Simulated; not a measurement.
# The vacancy V_O in MgO (Fm-3m) at charge +1, part 3 of 3

Aim: the structure, spin and electronic states of V_O in MgO (Fm-3m) with charge +1. The model is a cell of 216 host atoms with 1 O taken out.

Plane-wave PAW DFT, PBEsol and PBE0; relaxation and single points of a defect supercell at fixed charge in a uniform background.

So far. Step 3 (Levels and charges at this geometry): Under PBEsol at the first k-point of a 2×2×2 shifted mesh, the highest filled state is spin up, spread over 14 of 215 atoms, and the lowest empty one, 1.34 eV above it, is spin down, spread over 14 of 215 atoms.

## Step 5: Single point

Level of this step: plane-wave PAW DFT, PBE0; single point of a supercell at fixed charge in a uniform background.

This run also reports how far each state near the gap is spread, and the spin density at the nuclei.

File qp1_M1.hyb/input.yaml:

```yaml
crystal:
  checkpoint: "../qp1_M1.hrelax.run"
  host: checkpoint
total_charge: 1
basis:
  ecutwfc: 420
  xc_grid: 2
hamiltonian:
  xc: pbe0
kpoints:
  mp_grid: { grid: [1, 1, 1] }
magnetization:
  spin_polarized: true
  initial_magnetization: 1
  spin_locking: { lock_magnetization: hard }
scf:
  occupations: { method: fixed }
  max_iter: 100
output:
  forces: true
  charged_corrections:
    epsilon: 3.23
    static_epsilon: 10.09
    defect_position: [0.5, 0.5, 0.5]
  eigenvalues: true
  eigenstates: { localisation: true }
  populations: true
  efg: {}
  write_density: true
  write_potential: true
  volumetric_format: npy
checkpoint:
  read: "../qp1_M1.hrelax.run"
  write: "../qp1_M1.hyb.run"
  compress: false
  write_wavefunctions: false
  write_every: 100000
```

Command:

```bash
> dft run input.yaml --threads 10 --pin off --max-ram 65945MiB --backend cuda --events-out ev --progress --plain --runs-dir out
```

Numbers of over 12 decimals in the logs are rounded to 6 here.

Log:

```text
[...]
GPU FFT provider: cuFFT
GPU libraries: cuBLAS 13.8.2, cuFFT 12.4.0, cuSOLVER 12.3.4
Crystal: 215 atoms, lattice volume = 2003.011 Å³
Basis set: ecut = 420 eV, 39127 PW (Γ), exchange–correlation on 180×180×180 points (8 copies of the dense FFT grid, shifted against one another)
Bands: 1076, of which v1, the nominal top of the filled ones, is band 861 counted from 1 (860 counted from 0)
Symmetry: 48 space group operations
[...]
k-points: 1
[...]
Stability of the state it starts from, as read at its close in the collinear treatment: not read, because the functional holds exact exchange (a hybrid, or Hartree-Fock), whose exchange loop this test does not read (fock_operator); its run was given moments
[...]
GPU buffer pool allocated for 729000 grid points (all kernels)
[...]
Frozen-core exchange: fock
[...]
atom 189  O  V_zz =    +0.888826   η = 0.8144   by run symmetry: allowed
[...]
E_corr1          = +0.501722  (monopole, q²α_M/2εL)
[...]
--- Band table (eV) ---
[...]
--- Löwdin populations: 215 sites ---
  site symbol       q [e]    m [muB]
     0     Mg      8.4393     0.0001
     1     Mg      8.4393     0.0000
  [... 103 atoms left out ...]
   105     Mg      8.5089     0.0744
   106     Mg      8.5089     0.0744
   107     Mg      8.5089     0.0744
  [... 6 atoms left out ...]
   114     Mg      8.5089     0.0744
  [... 1 atom left out ...]
   116      O      7.4140     0.0177
   117      O      7.4140     0.0177
  [... 11 atoms left out ...]
   129     Mg      8.5089     0.0744
  [... 11 atoms left out ...]
   141      O      7.4140     0.0177
  [... 34 atoms left out ...]
   176     Mg      8.5089     0.0744
  [... 11 atoms left out ...]
   188      O      7.4140     0.0177
  [... 26 atoms left out ...]
  spilling = 0.008985 (of n_electrons = 1721.000000)
[key lines of the parts left out:]
Magnetization: 1.0000 μB (861.0000 up, 860.0000 down)
Free energy (F): -268856.062852 eV
Fermi energy:    8.957997 (↑ 8.957997, ↓ 6.536961) eV
```

The job ended after 43 s (1 × NVIDIA H100 80GB HBM3 with 10 threads of AMD EPYC 7R13 (Zen 3), shared host; peak memory 4.7 GiB; 2.5 min of CPU time).

Under PBE0 at the zone centre alone, the highest filled state is spin up, spread over 13 of 215 atoms, and the lowest empty one, 3.15 eV above it, is spin down, spread over 14 of 215 atoms.

The largest moments in the atoms' spheres: O134 0.02, O142 0.02, O118 0.02, O204 0.02, O111 0.02, O189 0.02 μB.

Isotropic hyperfine couplings from the contact spin densities (Fermi contact term with core polarisation, no dipolar part), the largest:

| atom | isotope | distance from the centre (Å) | contact spin density (e/Å³) | A (MHz) |
| --- | --- | --- | --- | --- |
| O109 | 17O | 2.94 | 0.149 | -13.4 |
| O110 | 17O | 2.94 | 0.149 | -13.4 |
| O111 | 17O | 2.94 | 0.149 | -13.4 |
| O117 | 17O | 2.94 | 0.149 | -13.4 |
| O118 | 17O | 2.94 | 0.149 | -13.4 |

Spin density in the ac plane at fractional y = 0.500, through the centre, with atoms of Mg and O within 0.45 Å of it.

Values in units of 1e-2 e/Å³, 13 rows by 16 columns, each cell a mean:
```
0.0 0.0 0.0 0.0 0.0 0.0 0.0 0.0 0.0 0.0 0.0 0.0 0.0 0.0 0.0 0.0
0.0 0.0 0.0 0.0 0.0 0.0 0.0 0.0 0.0 0.0 0.0 0.0 0.0 0.0 0.0 0.0
0.0 0.0 0.0 0.0 0.0 0.0 0.0 0.0 0.0 0.0 0.0 0.0 0.0 0.1 0.0 0.0
0.0 0.0 0.0 0.0 0.3 0.4 0.0 0.1 0.1 0.0 0.2 0.5 0.1 0.0 0.0 0.0
0.0 0.0 0.0 0.0 0.2 2.4 0.4 0.6 0.6 0.1 2.5 0.4 0.0 0.0 0.0 0.0
0.0 0.0 0.0 0.0 0.0 0.1 1.6 5.3 6.0 2.5 0.2 0.0 0.0 0.0 0.0 0.0
0.0 0.0 0.0 0.0 0.1 0.2 3.4 8.3 8.9 4.8 0.4 0.2 0.0 0.0 0.0 0.0
0.0 0.0 0.0 0.0 0.0 0.2 1.1 4.2 4.8 1.8 0.2 0.0 0.0 0.0 0.0 0.0
0.0 0.0 0.0 0.0 0.3 2.5 0.4 0.3 0.3 0.1 2.5 0.6 0.0 0.0 0.0 0.0
0.0 0.0 0.0 0.0 0.2 0.2 0.0 0.0 0.1 0.0 0.1 0.3 0.0 0.0 0.0 0.0
0.0 0.0 0.0 0.1 0.0 0.0 0.0 0.0 0.0 0.0 0.0 0.0 0.0 0.1 0.0 0.0
0.0 0.0 0.0 0.0 0.0 0.0 0.0 0.0 0.0 0.0 0.0 0.0 0.0 0.0 0.0 0.0
0.0 0.0 0.0 0.0 0.0 0.0 0.0 0.0 0.0 0.0 0.0 0.0 0.0 0.0 0.0 0.0
```
Columns run along a (12.6 Å), rows up along c (12.6 Å). Atoms in or near the plane, at fractional coordinates: Mg at (0.00, 0.17), Mg at (0.17, 0.00), O at (0.00, 0.00), O at (0.17, 0.17), Mg at (0.00, 0.50), Mg at (0.17, 0.33), O at (0.00, 0.33), O at (0.17, 0.50), Mg at (0.00, 0.83), Mg at (0.17, 0.67), O at (0.00, 0.67), O at (0.17, 0.83), Mg at (0.33, 0.17), Mg at (0.50, 0.00) and more.

## Step 6: Single point on the relaxed structure

The energy is taken again at one point at (¼, ¼, ¼), on the same structure.

The sampling is now one point at (¼, ¼, ¼).

File qp1_M1.hybq/input.yaml:

```yaml
crystal:
  checkpoint: "../qp1_M1.hrelax.run"
  host: checkpoint
total_charge: 1
basis:
  ecutwfc: 420
  xc_grid: 2
hamiltonian:
  xc: pbe0
kpoints:
  mp_grid: { grid: [1, 1, 1], shift: [0.25, 0.25, 0.25] }
magnetization:
  spin_polarized: true
  initial_magnetization: 1
  spin_locking: { lock_magnetization: hard }
scf:
  occupations: { method: fixed }
  max_iter: 100
output:
  forces: true
  charged_corrections:
    epsilon: 3.23
    static_epsilon: 10.09
    defect_position: [0.5, 0.5, 0.5]
  eigenvalues: true
checkpoint:
  read: "../qp1_M1.hrelax.run"
  write: "../qp1_M1.hybq.run"
  compress: false
  write_wavefunctions: false
  write_every: 100000
```

Log:

```text
[...]
Warning: kpoints.mp_grid.shift: disabling space-group detection — at a shift other than 0 and half a step a hybrid functional's run that is held to the crystal's symmetry can end above its lowest state, and by default nothing tells of it, so the full k-mesh [...]
[...]
GPU FFT provider: cuFFT
GPU libraries: cuBLAS 13.8.2, cuFFT 12.4.0, cuSOLVER 12.3.4
Crystal: 215 atoms, lattice volume = 2003.011 Å³
Basis set: ecut = 420 eV, 39127 PW (Γ), exchange–correlation on 180×180×180 points (8 copies of the dense FFT grid, shifted against one another)
Bands: 1076, of which v1, the nominal top of the filled ones, is band 861 counted from 1 (860 counted from 0)
Symmetry: 1 space group operations
k-points: 1
[...]
GPU buffer pool allocated for 729000 grid points (all kernels)
[...]
Frozen-core exchange: fock
[...]
--- Forces (eV/Å), atoms counted from 1 ---
  atom   1  Mg    -0.00000000     0.00000133    -0.00000798
  atom   2  Mg    -0.00000044     0.00015104     0.00014203
  [... 103 atoms left out ...]
  atom 106  Mg     0.00156596    -0.00004359    -0.00004580
  atom 107  Mg    -0.00004391     0.00156639    -0.00004582
  atom 108  Mg    -0.00004392    -0.00004363     0.00156330
  [... 6 atoms left out ...]
  atom 115  Mg     0.00004393     0.00004424    -0.00156856
  [... 1 atom left out ...]
  atom 117  O     -0.00455212     0.00000043     0.00454940
  atom 118  O     -0.00000000    -0.00455170     0.00454941
  [... 11 atoms left out ...]
  atom 130  Mg     0.00004391    -0.00156554     0.00004204
  [... 11 atoms left out ...]
  atom 142  O      0.00003573     0.00453968     0.00453660
  [... 34 atoms left out ...]
  atom 177  Mg    -0.00156598     0.00004421     0.00004204
  [... 11 atoms left out ...]
  atom 189  O      0.00453928     0.00003615     0.00453654
  [... 26 atoms left out ...]
  max |Σ_I F_I| component: 1.05e-3 eV/Å
[...]
E_corr1          = +0.501722  (monopole, q²α_M/2εL)
[...]
--- Band table (eV) ---
[...]
[key lines of the parts left out:]
Magnetization: 1.0000 μB (861.0000 up, 860.0000 down)
Free energy (F): -268856.124418 eV
Fermi energy:    8.976021 (↑ 8.976021, ↓ 6.487135) eV
```

Elapsed: 2.2 min, on 1 × NVIDIA H100 80GB HBM3 with 10 threads; peak memory 10 GiB.

Under PBE0 at one point at (¼, ¼, ¼) the largest force component on this structure is 0.01 eV/Å. Filled and empty levels lie 3.17 eV apart.

The largest moments in the atoms' spheres: O142 0.02, O109 0.02, O204 0.02, O110 0.02, O189 0.02, O111 0.02 μB.

From the caveats of place-levels on the PBE0 run of this state at one point at (¼, ¼, ¼), each cut to its opening words:

- charge +1 (1 μB): how wide its charge is, is not read beside other atoms or cores, and a band state would take no correction
- charge +1 (1 μB): flagged: stability check not made

## Step 7: What came out

| Property | Result |
| --- | --- |
| charge | +1 |
| total moment | 1.00 μB, locked in the input |
| energy gained in the first finished relaxation of this state as set up | 3.84 eV, from the randomly displaced start |
| largest displacement from the ideal sites (PBE0) | 0.11 Å, counted against the far atoms |
| atoms nearest to the centre (PBE0) | Mg 2.20, Mg 2.21, Mg 2.21, Mg 2.21, Mg 2.21, Mg 2.21 Å |
| correction by place-levels, image charge and alignment (PBE0) | 0.12 eV |
| highest filled state at the first k-point (PBEsol, 2×2×2 shifted mesh) | spin up, spread over 14 of 215 atoms |
| lowest empty state at the first k-point (PBEsol, 2×2×2 shifted mesh) | 1.34 eV above it, spin down, spread over 14 of 215 atoms |
| largest moment in an atom's sphere (PBEsol, 2×2×2 shifted mesh) | 0.02 μB on O117, 2.9 Å from the centre; 7 or more others come within a tenth of that |
| largest contact hyperfine coupling (PBEsol, 2×2×2 shifted mesh) | -11.8 MHz (17O, O109) |
| highest filled state at the first k-point (PBE0, zone centre alone) | spin up, spread over 13 of 215 atoms |
| lowest empty state at the first k-point (PBE0, zone centre alone) | 3.15 eV above it, spin down, spread over 14 of 215 atoms |
| largest moment in an atom's sphere (PBE0, zone centre alone) | 0.02 μB on O134, 2.9 Å from the centre; 7 or more others come within a tenth of that |
| largest contact hyperfine coupling (PBE0, zone centre alone) | -13.4 MHz (17O, O109) |
| largest moment in an atom's sphere (PBE0, one point at (¼, ¼, ¼)) | 0.02 μB on O142, 2.9 Å from the centre; 7 or more others come within a tenth of that |

In words: At charge +1 the cell relaxes by 3.84 eV from its start (a figure that depends in part on that start) in its first finished relaxation; after the last one (PBE0) atoms stand up to 0.11 Å from the ideal sites; at the first k-point (PBEsol, 2×2×2 shifted mesh) the highest filled state is spread over 14 of 215 atoms and the lowest empty one lies 1.34 eV above it. place-levels (PBE0) holds charge +1 at 1 μB, and puts (+2/+1) at 2.95 eV and (+1/0) at 4.16 eV above the valence top, with a gap of 7.28 eV. The energy fell by 3.842 eV from the randomly displaced start; against the sites as typed, Mg106 ends farthest off, by 0.10 Å, once the mean shift is taken out. Under PBE0, from the first step to the last the energy fell by 0.002 eV, and the largest move was 0.006 Å (Mg115 and 5 other atoms alike). What this leaves open (PBE0 results): no wide search over starts, one cell size, no temperature.

[Logs are printed without paths, hosts, clocks, repeated set-up lines and the standing remarks that a program may print on its own settings, such as how far it seeks lower states.]

[Hosts, paths, dates, database ids (printed as entryN), source tags and the programs' standing remarks are cut or masked in the printed files.]

[A defect's name tells the site on which it was built; relaxed atoms can leave that site.]

[For some hosts the program warned that the k-mesh of the response run may be too coarse for force constants and the static dielectric constant; such warnings are not shown here.]
